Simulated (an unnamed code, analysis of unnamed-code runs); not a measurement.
**The complex V_Si-Sb_Si in Si (Fd-3m) at charge −1**

One charge state (−1) of a complex in Si (Fd-3m), run in a cell of 216 host atoms with 1 site emptied and 1 Sb put on a site of the host.

Method: plane-wave PAW DFT, PBE; relaxation and single points of a defect supercell at fixed charge in a uniform background, in the unnamed code.

**1. The structure**

The cell holds 215 atoms: 214 Si and 1 Sb. Its edges and angles: a = 16.409 Å, b = 16.409 Å, c = 16.409 Å, α = 90.0°, β = 90.0°, γ = 90.0°. It derives from Si (space group Fd-3m). Nearest the centre at fractional (0.375, 0.375, 0.375): Sb105 at 1.18 Å, Si16 at 2.98 Å, Si108 at 2.98 Å, Si31 at 2.98 Å, Si107 at 2.98 Å, Si78 at 2.98 Å, Si106 at 2.98 Å, Si35 at 4.04 Å. The cell carries charge −1.

Screening for the image-charge correction: ε∞ = 12.98, ε0 = 12.98, computed on the host (DFPT, PBE).

The cell's shortest repeat is 16.4 Å.

**2. Geometry, PBE**

Each atom starts 0.05 Å or so off its site in a random direction: a symmetric start keeps its symmetry, and would miss off-centre moves and Jahn–Teller distortions. Forces are taken at the zone centre alone. The cell holds 1 electron more than the neutral one, with a uniform background that keeps it neutral on the whole.

Contents of qm1.relax_smeared/input.yaml:

```yaml
crystal:
  lattice:
    - [5.46982038, 0.0, 0.0]
    - [0.0, 5.46982038, 0.0]
    - [0.0, 0.0, 5.46982038]
  atoms:
    - { symbol: Si, position: [0.0, 0.0, 0.0] }
    - { symbol: Si, position: [0.0, 0.5, 0.5] }
    - { symbol: Si, position: [0.5, 0.0, 0.5] }
    - { symbol: Si, position: [0.5, 0.5, 0.0] }
    - { symbol: Si, position: [0.25, 0.25, 0.25] }
    - { symbol: Si, position: [0.25, 0.75, 0.75] }
    - { symbol: Si, position: [0.75, 0.25, 0.75] }
    - { symbol: Si, position: [0.75, 0.75, 0.25] }
  supercell: [3, 3, 3]
  defects: [{ vacancy: 108 }, { substitution: { at: 104, symbol: Sb } }]
total_charge: -1
basis:
  ecutwfc: 420
  xc_grid: 2
hamiltonian:
  xc: pbe
kpoints:
  mp_grid: { grid: [1, 1, 1] }
scf:
  occupations: { method: fermi_dirac, width: 0.01 }
  max_iter: 60
output:
  forces: true
  charged_corrections:
    epsilon: 12.98
    static_epsilon: 12.98
    defect_position: [0.375, 0.375, 0.375]
relax:
  f_tol: 0.01
  max_steps: 80
  random_displacement: { amplitude: 0.05, seed: 101 }
checkpoint:
  write: "../qm1.relax_smeared.run"
  compress: false
  write_wavefunctions: true
  write_every: 100000
```

On the command line:

```sh
> dft run input.yaml --threads 12 --pin off --max-ram 56524MiB --backend cuda --events-out ev --progress --plain --runs-dir out
```

Numbers of over 12 decimals in the logs are rounded to 6 here.

The program printed:

```text
Engine: dft, aarch64-unknown-linux-gnu
[...]
Pseudopotential: Si, paw, valence charge 4, recommended cutoff 420 eV (normal), Si.paw
Pseudopotential: Sb, paw, valence charge 15, recommended cutoff 420 eV (normal), Sb.paw
Functional definition: PBE
[...]
Crystal: 215 atoms, lattice volume = 4418.582 Å³
Basis set: ecut = 420 eV, 86407 PW (Γ), exchange–correlation on 240×240×240 points (8 copies of the dense FFT grid, shifted against one another)
Bands: 651, of which v1, the nominal top of the filled ones, is band 436 counted from 1 (435 counted from 0)
[...]
k-points: 1
[...]
Functional: x = pbe(κ = 0.804, μ = 0.219515), c = pbe(β = 0.066725)
[...]
SCF iter   2: F=—  HF=-142530.446011 eV  |F-HF|=—  |Δ(HF+E_count)|=   1.10e-2  Δρ=1.37e-3  dr2=2.89e-1  ethr=7.75e-5  ⟨swp⟩=2.0  Hψ=819  notcnv=0  defer=176
preconditioner: auto → Kerker (q_TF=auto, 2.082 Å⁻¹)  [metal: Δε(μ)=0.012 eV  Ē_g=7.793 eV  σ=0.010 eV  W_gap=0.30  n_scr=690 (ndim 8)  ℏωp=16.4 eV  f_vac=0.000  D(μ)=91.26/eV (n_scr^D=514)]
[...]
SCF 1 converged in 9 iterations: F = -142530.435084 eV  dr2 = 7.19e-8
[...]
relax step   1: F+E_penalty+E_count = -142530.43508361 eV  Δ(F+E_penalty+E_count) = +0.000e0 eV  max|allowed force component| = 2.369e0 eV/Å  Δτ_max = 0.0000 Å  (9 SCF iters, dr2 threshold 2.50e-6 eV, [...]
[...]
relax step   6: F+E_penalty+E_count = -142535.15579859 eV  Δ(F+E_penalty+E_count) = -3.118e-2 eV  max|allowed force component| = 8.113e-2 eV/Å  Δτ_max = 0.0574 Å  (6 SCF iters, dr2 threshold 9.98e-6 e [...]
[...]
SCF 9 converged in 6 iterations: F = -142535.175096 eV  dr2 = 3.86e-8
[...]
SCF 10 converged in 7 iterations: F = -142535.181711 eV  dr2 = 1.93e-7
[...]
SCF 16 converged in 3 iterations: F = -142535.199327 eV  dr2 = 1.65e-8
[...]
SCF converged after 3 iterations
[...]
```

Wall time 26 s (1 × NVIDIA GB200 with 12 threads of Arm Neoverse V2, shared host); peak memory 2.8 GiB; 60 s of CPU time.

Step by step:

```
step  energy less that of the first step (eV)  largest force component (eV/Å)
   1                                   0.0000                          2.3694
   9                                  -4.7400                          0.0450
  16                                  -4.7642                          0.0029
```

The atoms that moved most (Å, from the sites as typed, ahead of the random displacement):

```
 atom      dx      dy      dz  length
Si106   0.529  -0.251  -0.253   0.638
Si108  -0.286   0.018   0.242   0.375
Si107  -0.284   0.241   0.017   0.373
Sb105   0.232   0.187   0.187   0.352
 Si39   0.201   0.011  -0.146   0.249
 Si40   0.200  -0.145   0.011   0.248
Si103  -0.170   0.067   0.148   0.235
 Si88  -0.169   0.147   0.068   0.234
```

The largest force component ends at 0.0029 eV/Å, within the tolerance of 0.01 eV/Å. The energy fell by 4.76 eV, counted from the randomly displaced start.

Neighbours of the ideal centre at the end:

```
 atom  distance (Å)
Sb105         0.834
Si106         2.549
Si108         2.756
Si107         2.757
 Si31         3.065
 Si16         3.065
 Si78         3.108
 Si39         3.824
 Si40         3.824
Si103         3.839
 Si88         3.841
```

**3. Single point on the relaxed structure**

This run also reports how far each state near the gap is spread.

Contents of qm1.point/input.yaml:

```yaml
crystal:
  checkpoint: "../qm1.relax_smeared.run"
  host: checkpoint
total_charge: -1
basis:
  ecutwfc: 420
  xc_grid: 2
hamiltonian:
  xc: pbe
kpoints:
  mp_grid: { grid: [1, 1, 1] }
scf:
  occupations: { method: fermi_dirac, width: 0.01 }
  max_iter: 60
output:
  forces: true
  eigenvalues: true
  charged_corrections:
    epsilon: 12.98
    static_epsilon: 12.98
    defect_position: [0.375, 0.375, 0.375]
  eigenstates: { localisation: true }
  populations: true
  band_densities: [{ bands: [v1, v1] }, { bands: [c1, c1] }]
  write_density: true
  write_potential: true
  volumetric_format: npy
checkpoint:
  read: "../qm1.relax_smeared.run"
  write: "../qm1.point.run"
  compress: false
  write_wavefunctions: false
  write_every: 100000
```

The program printed:

```text
crystal.checkpoint: the structure is that of <dir>, a `relax` run, at its step 16: its result, under pbe at a charge of -1 e; 215 atoms read, 0 with a starting moment; crystal.structure_sha256 for thi [...]
[...]
Crystal: 215 atoms, lattice volume = 4418.582 Å³
Basis set: ecut = 420 eV, 86407 PW (Γ), exchange–correlation on 240×240×240 points (8 copies of the dense FFT grid, shifted against one another)
Bands: 651, of which v1, the nominal top of the filled ones, is band 436 counted from 1 (435 counted from 0)
[...]
k-points: 1
[...]
SCF iter   2: F=-142535.199327 eV  HF=-142535.199327 eV  |F-HF|=4.39e-9  |Δ(HF+E_count)|=   6.78e-9  Δρ=3.71e-7  dr2=7.06e-9  ethr=1.89e-12  ⟨swp⟩=8.0  Hψ=2963  notcnv=0
SCF 1 converged in 2 iterations: F = -142535.199327 eV  dr2 = 7.06e-9
[...]
SCF converged after 2 iterations
Free energy (F): -142535.199327 eV
[...]
Fermi energy:    6.520434 eV
[...]
--- Forces (eV/Å), atoms counted from 1 ---
[...]
spilling = 0.009138 (of n_electrons = 872.000000)
--- Band densities, each state counted as filled ---
[...]
```

It took 5.5 s on 1 × NVIDIA GB200 with 12 threads; peak memory 2.6 GiB; 29 s of CPU time.

States next to the filling edge at the first k-point, on the run's own zero (eigenstates.tsv). The participation number counts the atoms that a state is spread over, of 215; bands count from 0.

```
spin  band  energy (eV)  occupation  participation  largest share on  share
both   430        5.549        2.00          113.3             Si112   0.02
both   431        5.771        2.00           59.9             Sb105   0.10
both   432        5.871        2.00          135.3             Si107   0.04
both   433        5.920        2.00          189.4             Si106   0.01
both   434        6.128        2.00           77.7             Sb105   0.07
both   435        6.364        2.00           26.0             Si107   0.12
both   436        6.677        0.00           43.8             Si106   0.10
both   437        6.739        0.00          198.0             Sb105   0.01
both   438        6.745        0.00          183.9               Si5   0.01
both   439        6.747        0.00          190.8              Si52   0.01
both   440        6.751        0.00          167.7             Si213   0.01
```

Under PBE at the zone centre alone, the highest filled state is spread over 26 of 215 atoms, and the lowest empty one, 0.31 eV above it, is spread over 44 of 215 atoms.

From the caveats of place-levels on the PBE run of this state at the zone centre alone, each cut to its opening words:

- charge −1: it parts from the run at its places by a charge that spreads by about 3.7 Å along one vector (2.8 Å or more is wide), by its potential at epsilon 12.98, taken [...]
- charge −1: its only k-point is the zone centre, where a defect's energies can be off by tenths of an eV or more
- charge −1: its displacements don't fall off away from the defect: farther atoms stand 0.013 Å off the host's places

**4. Summary of results**

```
charge                                                                 : −1
total moment                                                           : none, the run has no spin polarisation
energy gained in the first finished relaxation of this state as set up : 4.76 eV, from the randomly displaced start
largest displacement from the ideal sites                              : 0.64 Å
atoms nearest to the centre                                            : Sb 0.83, Si 2.55, Si 2.76, Si 2.76, Si 3.06, Si 3.07, Si 3.11 Å
correction by place-levels, image charge and alignment (PBE)           : 0.11 eV
highest filled state at the first k-point                              : spread over 26 of 215 atoms
lowest empty state at the first k-point                                : 0.31 eV above it, spread over 44 of 215 atoms
```

What this shows: At charge −1 the cell relaxes by 4.76 eV from its start (a figure that depends in part on that start) in its first finished relaxation; after the last one (PBE) atoms stand up to 0.64 Å from the ideal sites; at the first k-point the highest filled state is spread over 26 of 215 atoms and the lowest empty one lies 0.31 eV above it. place-levels (PBE) holds charge −1 at 2 μB (lowest) and 0 μB (0.02 eV over the lowest), and puts (0/−1) at 0.56 eV above the valence top, with a gap of 0.60 eV. The energy fell by 4.764 eV from the randomly displaced start; against the sites as typed, Si106 ends farthest off, by 0.64 Å. What this leaves open: PBE makes the gap too small and tends to spread out bound carriers; spin–orbit coupling, which can matter with heavy atoms, is left out.

[Logs are printed without paths, hosts, clocks, repeated set-up lines and the standing remarks that a program may print on its own settings, such as how far it seeks lower states.]

[Hosts, paths, dates, database ids (printed as entryN), source tags and the programs' standing remarks are cut or masked in the printed files.]

[A defect's name tells the site on which it was built; relaxed atoms can leave that site.]

[For some hosts the program warned that the k-mesh of the response run may be too coarse for force constants and the static dielectric constant; such warnings are not shown here.]
